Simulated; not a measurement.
The system is CuI, space group P6_3mc.

```
Cu I
1.0
     3.89155    0.00000    0.00000
    -1.94577    3.37018    0.00000
     0.00000    0.00000    6.52350
Cu I
2 2
Direct
  0.33333 0.66667 0.00898
  0.66667 0.33333 0.50898
  0.33333 0.66667 0.37602
  0.66667 0.33333 0.87602
```

Computed with an electronic-structure code: DFT LDA, scalar-relativistic, plane waves, PAW. Settings: cutoff 420 eV, 9×9×4 k-mesh, Gaussian occupations, smearing width 0.01 eV, band mesh 12×12×6, V/V0 0.85. Semilocal functionals usually give gaps that are too small, and light masses that are too light along with them. Spin–orbit coupling is left out, which can shift and split bands of the heavier elements.

**Question.** Predict the electronic bands.

The 72 valence electrons fill 36 bands exactly, which allows a gap. On this path the gap is direct, 1.79 eV, with the valence top at Γ and the conduction bottom at Γ.

The electronic bands at the labelled points (eV, zero at the Fermi level of the run; v1 is the highest filled band, c1 the lowest empty one):

```csv
point,v4,v3,v2,v1,c1,c2,c3,c4
Γ,-2.12,-1.09,-0.90,-0.90,0.90,1.40,3.60,3.69
halfway,-2.95,-2.66,-1.83,-1.49,1.80,2.29,3.58,4.00
M,-3.79,-3.61,-2.83,-2.06,1.39,2.19,2.85,4.21
halfway,-3.74,-3.56,-3.03,-2.57,1.87,2.79,3.49,4.73
K,-3.67,-3.31,-3.31,-3.13,1.33,4.47,4.47,5.95
halfway,-3.36,-2.87,-1.98,-1.92,2.80,2.94,3.18,3.37
Γ,-2.12,-1.09,-0.90,-0.90,0.90,1.40,3.60,3.69
halfway,-1.97,-1.97,-1.11,-1.11,1.51,1.80,3.60,3.82
A,-1.57,-1.57,-1.57,-1.57,1.81,1.81,4.22,4.22
halfway,-2.93,-2.93,-2.30,-2.30,2.03,2.03,3.83,3.83
L,-3.01,-3.01,-2.91,-2.91,1.31,1.31,2.70,2.70
halfway,-3.42,-3.42,-2.87,-2.87,1.95,1.95,3.58,3.58
H,-3.71,-3.71,-2.84,-2.84,2.27,2.27,3.67,3.67
halfway,-3.03,-3.03,-2.66,-2.66,2.67,2.67,3.87,3.87
A,-1.57,-1.57,-1.57,-1.57,1.81,1.81,4.22,4.22
jump to L,-3.01,-3.01,-2.91,-2.91,1.31,1.31,2.70,2.70
halfway,-3.59,-3.41,-2.74,-2.34,1.29,1.50,3.35,3.70
M,-3.79,-3.61,-2.83,-2.06,1.39,2.19,2.85,4.21
jump to H,-3.71,-3.71,-2.84,-2.84,2.27,2.27,3.67,3.67
halfway,-3.78,-3.35,-3.09,-3.09,2.01,3.20,3.20,5.56
K,-3.67,-3.31,-3.31,-3.13,1.33,4.47,4.47,5.95
```

Wall times in the study that this comes from, which may hold more runs than are used here (LDA, CuI, 4 atoms, cutoff 420 eV), all on 4 threads of Arm Neoverse V2, shared host:

| run | k-mesh | dense mesh | runs | wall time |
| --- | --- | --- | --- | --- |
| SCF | 6×6×4 | – | 1 | 2.3 s |
| cell relaxation | 9×9×4 | – | 9 | 8.2 to 23 s each |
| SCF, dense-mesh levels and bands, from a saved state | 9×9×4 | 12×12×6 | 6 | 11 to 13 s each |
| SCF and states at listed k-points, from a saved state | 9×9×4 | – | 14 | 4.3 to 18 s each |

[Launcher and loader lines and one remark on files are left out of these logs.]

[Logs are printed without paths, hosts, clocks, repeated set-up lines and the standing remarks that a program may print on its own settings, such as how far it seeks lower states.]

[Hosts, paths, dates, database ids (printed as entryN), source tags and the programs' standing remarks are cut or masked in the printed files.]
